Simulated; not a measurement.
# V_Zn (0) in a 40-atom cell of KZnF3 (Pm-3m), part 3 of 3

Aim: the structure, spin and electronic states of V_Zn in KZnF3 (Pm-3m) with charge 0. The model is a cell of 40 host atoms with 1 Zn taken out.

Plane-wave PAW DFT, PBEsol; relaxation and single points of a defect supercell.

So far. Step 3 (Single point): Under PBEsol at one point at (¼, ¼, ¼), the highest filled state is spin down, spread over 15 of 39 atoms, and the lowest empty one, 0.21 eV above it, is spin down, spread over 17 of 39 atoms.

## 4. A faulty input

Level of this step: plane-wave DFT, PBEsol; single point of a neutral defect supercell on the structure relaxed with PBEsol, settings changed.

The same state is set up once more, with less care.

Input file q0_M2.try0/input.yaml:

```yaml
crystal:
  lattice:
    - [8.10382899, 0.0, 0.0]
    - [0.0, 8.10382899, 0.0]
    - [0.0, 0.0, 8.10382899]
  atoms:
    - { symbol: K, position: [-0.00938874, 0.01002177, 0.0096843] }
    - { symbol: Zn, position: [0.25032702, 0.2503312, 0.24994507] }
    - { symbol: F, position: [0.02248594, 0.25165252, 0.25091586] }
[... 2 atom lines left out ...]
    - { symbol: K, position: [-0.00954449, 0.0101067, 0.4901679] }
[... 4 atom lines left out ...]
    - { symbol: K, position: [-0.00945617, 0.49052123, 0.00976511] }
[... 10 atom lines left out ...]
    - { symbol: F, position: [0.4781703, 0.24887887, 0.24896108] }
    - { symbol: F, position: [0.74934852, -0.02187215, 0.24907099] }
    - { symbol: F, position: [0.7488985, 0.24875836, -0.02219677] }
    - { symbol: K, position: [0.51004112, 0.01006394, 0.49015721] }
[... 3 atom lines left out ...]
    - { symbol: F, position: [0.75165746, 0.25185935, 0.52211031] }
    - { symbol: K, position: [0.51013853, 0.49050636, 0.00970839] }
[... 2 atom lines left out ...]
    - { symbol: F, position: [0.75132367, 0.52242768, 0.25081889] }
[... 1 atom line left out ...]
    - { symbol: K, position: [0.510014, 0.49057736, 0.4902051] }
[... 3 atom lines left out ...]
    - { symbol: F, position: [0.74912633, 0.75024278, 0.50343462] }
  host:
    repeats: [2, 2, 2]
    atoms:
      - { symbol: K, position: [0.0, 0.0, 0.0] }
      - { symbol: Zn, position: [0.5, 0.5, 0.5] }
      - { symbol: F, position: [0.0, 0.5, 0.5] }
      - { symbol: F, position: [0.5, 0.0, 0.5] }
      - { symbol: F, position: [0.5, 0.5, 0.0] }
basis:
  ecutwfc: 420
  xc_grid: 2
hamiltonian:
  xc: pbesol
kpoints:
  mp_grid: { grid: [1, 1, 1], shift: [0.25, 0.25, 0.25] }
magnetization:
  spin_polarized: true
  initial_magnetization: 2
  spin_locking: { lock_magnetization: hard }
scf:
  occupations: { method: fixed }
  max_iter: 5
output:
  forces: true
  eigenvalues: true
  charged_corrections:
    epsilon: 2.43
    static_epsilon: 9.94
    defect_position: [0.75, 0.25, 0.25]
```

Command:

```
$ dft run input.yaml --threads 4 --pin off --max-ram 6594MiB --backend cpu --events-out ev --progress --plain --runs-dir out
```

Numbers of over 12 decimals in the logs are rounded to 6 here.

The log of the run:

```text
[... repeated set-up lines and file paths are left out, and long positions are rounded to six places ...]
Engine: dft, aarch64-unknown-linux-gnu
Pseudopotentials: kind: paw
Pseudopotential: K, paw, valence charge 9, recommended cutoff 420 eV (normal), K.paw
Pseudopotential: Zn, paw, valence charge 12, recommended cutoff 420 eV (normal), Zn.paw
Pseudopotential: F, paw, valence charge 7, recommended cutoff 420 eV (normal), F.paw
Functional definition: PBEsol
  exchange = pbesol_x
  correlation = pbesol_c
Crystal: 39 atoms, lattice volume = 532.195 Å³
Basis set: ecut = 420 eV, 10395 PW (Γ), exchange–correlation on 120×120×120 points (8 copies of the dense FFT grid, shifted against one another)
Bands: 202, of which v1, the nominal top of the filled ones, is band 162 counted from 1 (161 counted from 0)
Symmetry: 1 space group operations
Space group: P1 (ITA 1), of the structure as read, at distance tolerance 8.1e-5 Å
Magnetic group: BNS 1.1 (UNI 1), of the structure as read, at distance tolerance 8.1e-5 Å
k-points: 1
Non-local potential: K, projectors of the file, l = 0: 3, l = 1: 2, l = 2: 2
Non-local potential: Zn, projectors of the file, l = 0: 2, l = 1: 2, l = 2: 3, l = 3: 1
Non-local potential: F, projectors of the file, l = 0: 2, l = 1: 2, l = 2: 1
PAW form: soft (Blöchl's): semilocal exchange-correlation on the pseudo side does not see the compensation charge
PAW frozen core: K, regenerated for the run's functional, and the local potential with it (the file was generated under x = pbe(κ = 0.804, μ = 0.219515), c = pbe(β = 0.066725))
PAW frozen core: Zn, regenerated for the run's functional, and the local potential with it (the file was generated under x = pbe(κ = 0.804, μ = 0.219515), c = pbe(β = 0.066725))
[...]
PAW one-centre angular grid: K, 110 points (default); XC on 64 Gauss nodes
PAW one-centre angular grid: Zn, 590 points (default); XC on 64 Gauss nodes
PAW one-centre angular grid: F, 110 points (default); XC on 64 Gauss nodes
Initial density: superposition of atomic densities (chi_scale 0.1, normalization cell, long waves kept (reshape's long-wave potential 0.09 eV rms))
Starting moments: Σ|m| = 2 μB on 39 of 39 sites
Initial wavefunctions: pseudopotential atomic-orbital guess
Functional: x = pbesol(κ = 0.804, μ = 0.123457), c = pbesol(β = 0.046)
SCF iter   1: F=—  HF=-54379.650975 eV  |F-HF|=—  |Δ(HF+E_count)|=         —  Δρ=9.52e-2 (↑8.74e-2 ↓9.52e-2)  dr2=1.34e2  dr2_m=3.09e-1  M=2.000 μB ∫|m|=2.081 μB  β_m=0.30  ethr=3.10e-3  ⟨swp⟩=6.0  Hψ=1302  notcnv=0  defer=72
preconditioner: auto → Resta (q_TF=auto, 2.512 Å⁻¹)  ε∞=4.4  [insulator: Δε(μ)=0.101 eV  Ē_g=15.431 eV  n_scr=146 (ndim 8)  ℏωp=28.2 eV  f_vac=0.017  ε∞_Penn≈4.4]
spin=Collinear: Resta preconditioning applied to the charge; magnetization (m = ρ↑ − ρ↓) channel mixes plain (no charge-response kernel on spin).
SCF iter   2: F=—  HF=-54344.883086 eV  |F-HF|=—  |Δ(HF+E_count)|=    3.48e1  Δρ=3.76e-2 (↑3.50e-2 ↓3.76e-2)  dr2=2.65e1  dr2_m=1.70e-1  M=2.000 μB ∫|m|=2.103 μB  β_m=0.38  ethr=3.10e-3  ⟨swp⟩=3.0  Hψ=789  notcnv=0  defer=75
SCF iter   3: F=—  HF=-54336.024325 eV  |F-HF|=—  |Δ(HF+E_count)|=    8.86e0  Δρ=1.43e-2 (↑1.43e-2 ↓1.32e-2)  dr2=4.90e0  dr2_m=8.43e-2  M=2.000 μB ∫|m|=2.141 μB  β_m=0.60  ethr=3.10e-3  ⟨swp⟩=13.0  Hψ=3558  notcnv=0
SCF iter   4: F=—  HF=-54333.849987 eV  |F-HF|=—  |Δ(HF+E_count)|=    2.17e0  Δρ=6.03e-3 (↑4.00e-3 ↓6.03e-3)  dr2=6.19e-1  dr2_m=1.99e-2  M=2.000 μB ∫|m|=2.176 μB  β_m=0.78  ethr=1.51e-3  ⟨swp⟩=9.5  Hψ=2978  notcnv=0
SCF iter   5: F=—  HF=-54333.901325 eV  |F-HF|=—  |Δ(HF+E_count)|=   5.13e-2  Δρ=9.17e-3 (↑4.03e-3 ↓9.17e-3)  dr2=6.84e-1  dr2_m=5.42e-2  M=2.000 μB ∫|m|=2.190 μB  β_m=0.63  ethr=1.91e-4  ⟨swp⟩=9.0  Hψ=2767  notcnv=0
Error: did not converge after 5 iterations: dr2 = 6.84e-1 (threshold 1.00e-7), under the density mixer `msr1`, which `scf.mixing.algorithm: auto` chose by the deck's other keys (type `scf.mixing.algorithm: msr1` to keep it); [...]
```

Elapsed: 18 s, on 4 threads of Arm Neoverse V1, shared host; peak memory 1.3 GiB.

Residual by cycle:

cycle, log10 residual and a bar from the least value:
```
        1        2.1 ##############################
        2        1.4 #####################
        3        0.7 ############
        4       -0.2 
        5       -0.2 #
```

No converged result was reached; the numbers in the log don't describe the system.

After 5 cycles the residual stands at 0.68. The cap of 5 cycles in the input ended the loop.

The program's message: “Error: did not converge after 5 iterations: dr2 = 6.84e-1 (threshold 1.00e-7), under the density mixer `msr1`, which `scf.mixing.algorithm: auto` chose by the deck's other keys (type `scf.mixing.algor …”

The fault put into the input: too few SCF iterations.

What was changed: scf.max_iter = 5.

## 5. Results

| Item | Value |
| --- | --- |
| charge | 0 |
| total moment | 2.00 μB, locked in the input |
| energy gained in the first finished relaxation of this state as set up | 1.39 eV, from the randomly displaced start |
| largest displacement from the ideal sites | 0.18 Å |
| atoms nearest to the centre | F 2.20, F 2.20, F 2.21, F 2.21, F 2.21, F 2.21 Å |
| highest filled state at the first k-point | spin down, spread over 15 of 39 atoms |
| lowest empty state at the first k-point | 0.21 eV above it, spin down, spread over 17 of 39 atoms |
| largest moment in an atom's sphere | 0.15 μB on Zn2; 2 others come within a tenth of that |

**Reading.** At charge 0 the cell relaxes by 1.39 eV from its start (a figure that depends in part on that start) in its first finished relaxation; after the last one (PBEsol) atoms stand up to 0.18 Å from the ideal sites; at the first k-point the highest filled state is spread over 15 of 39 atoms and the lowest empty one lies 0.21 eV above it. The energy fell by 1.386 eV from the randomly displaced start; against the sites as typed, F29 ends farthest off, by 0.18 Å, once the mean shift is taken out. Under PBEsol the spin or a carrier reads as spread out; as far as it is, those hyperfine couplings shrink as the cell grows and aren't those of a centre alone. Keep in mind: one k-point off the zone centre stands for the whole zone; the images are only 8.1 Å apart; PBEsol makes the gap too small and tends to spread out bound carriers.

[Logs are printed without paths, hosts, clocks, repeated set-up lines and the standing remarks that a program may print on its own settings, such as how far it seeks lower states.]

[Hosts, paths, dates, database ids (printed as entryN), source tags and the programs' standing remarks are cut or masked in the printed files.]

[A defect's name tells the site on which it was built; relaxed atoms can leave that site.]

[For some hosts the program warned that the k-mesh of the response run may be too coarse for force constants and the static dielectric constant; such warnings are not shown here.]
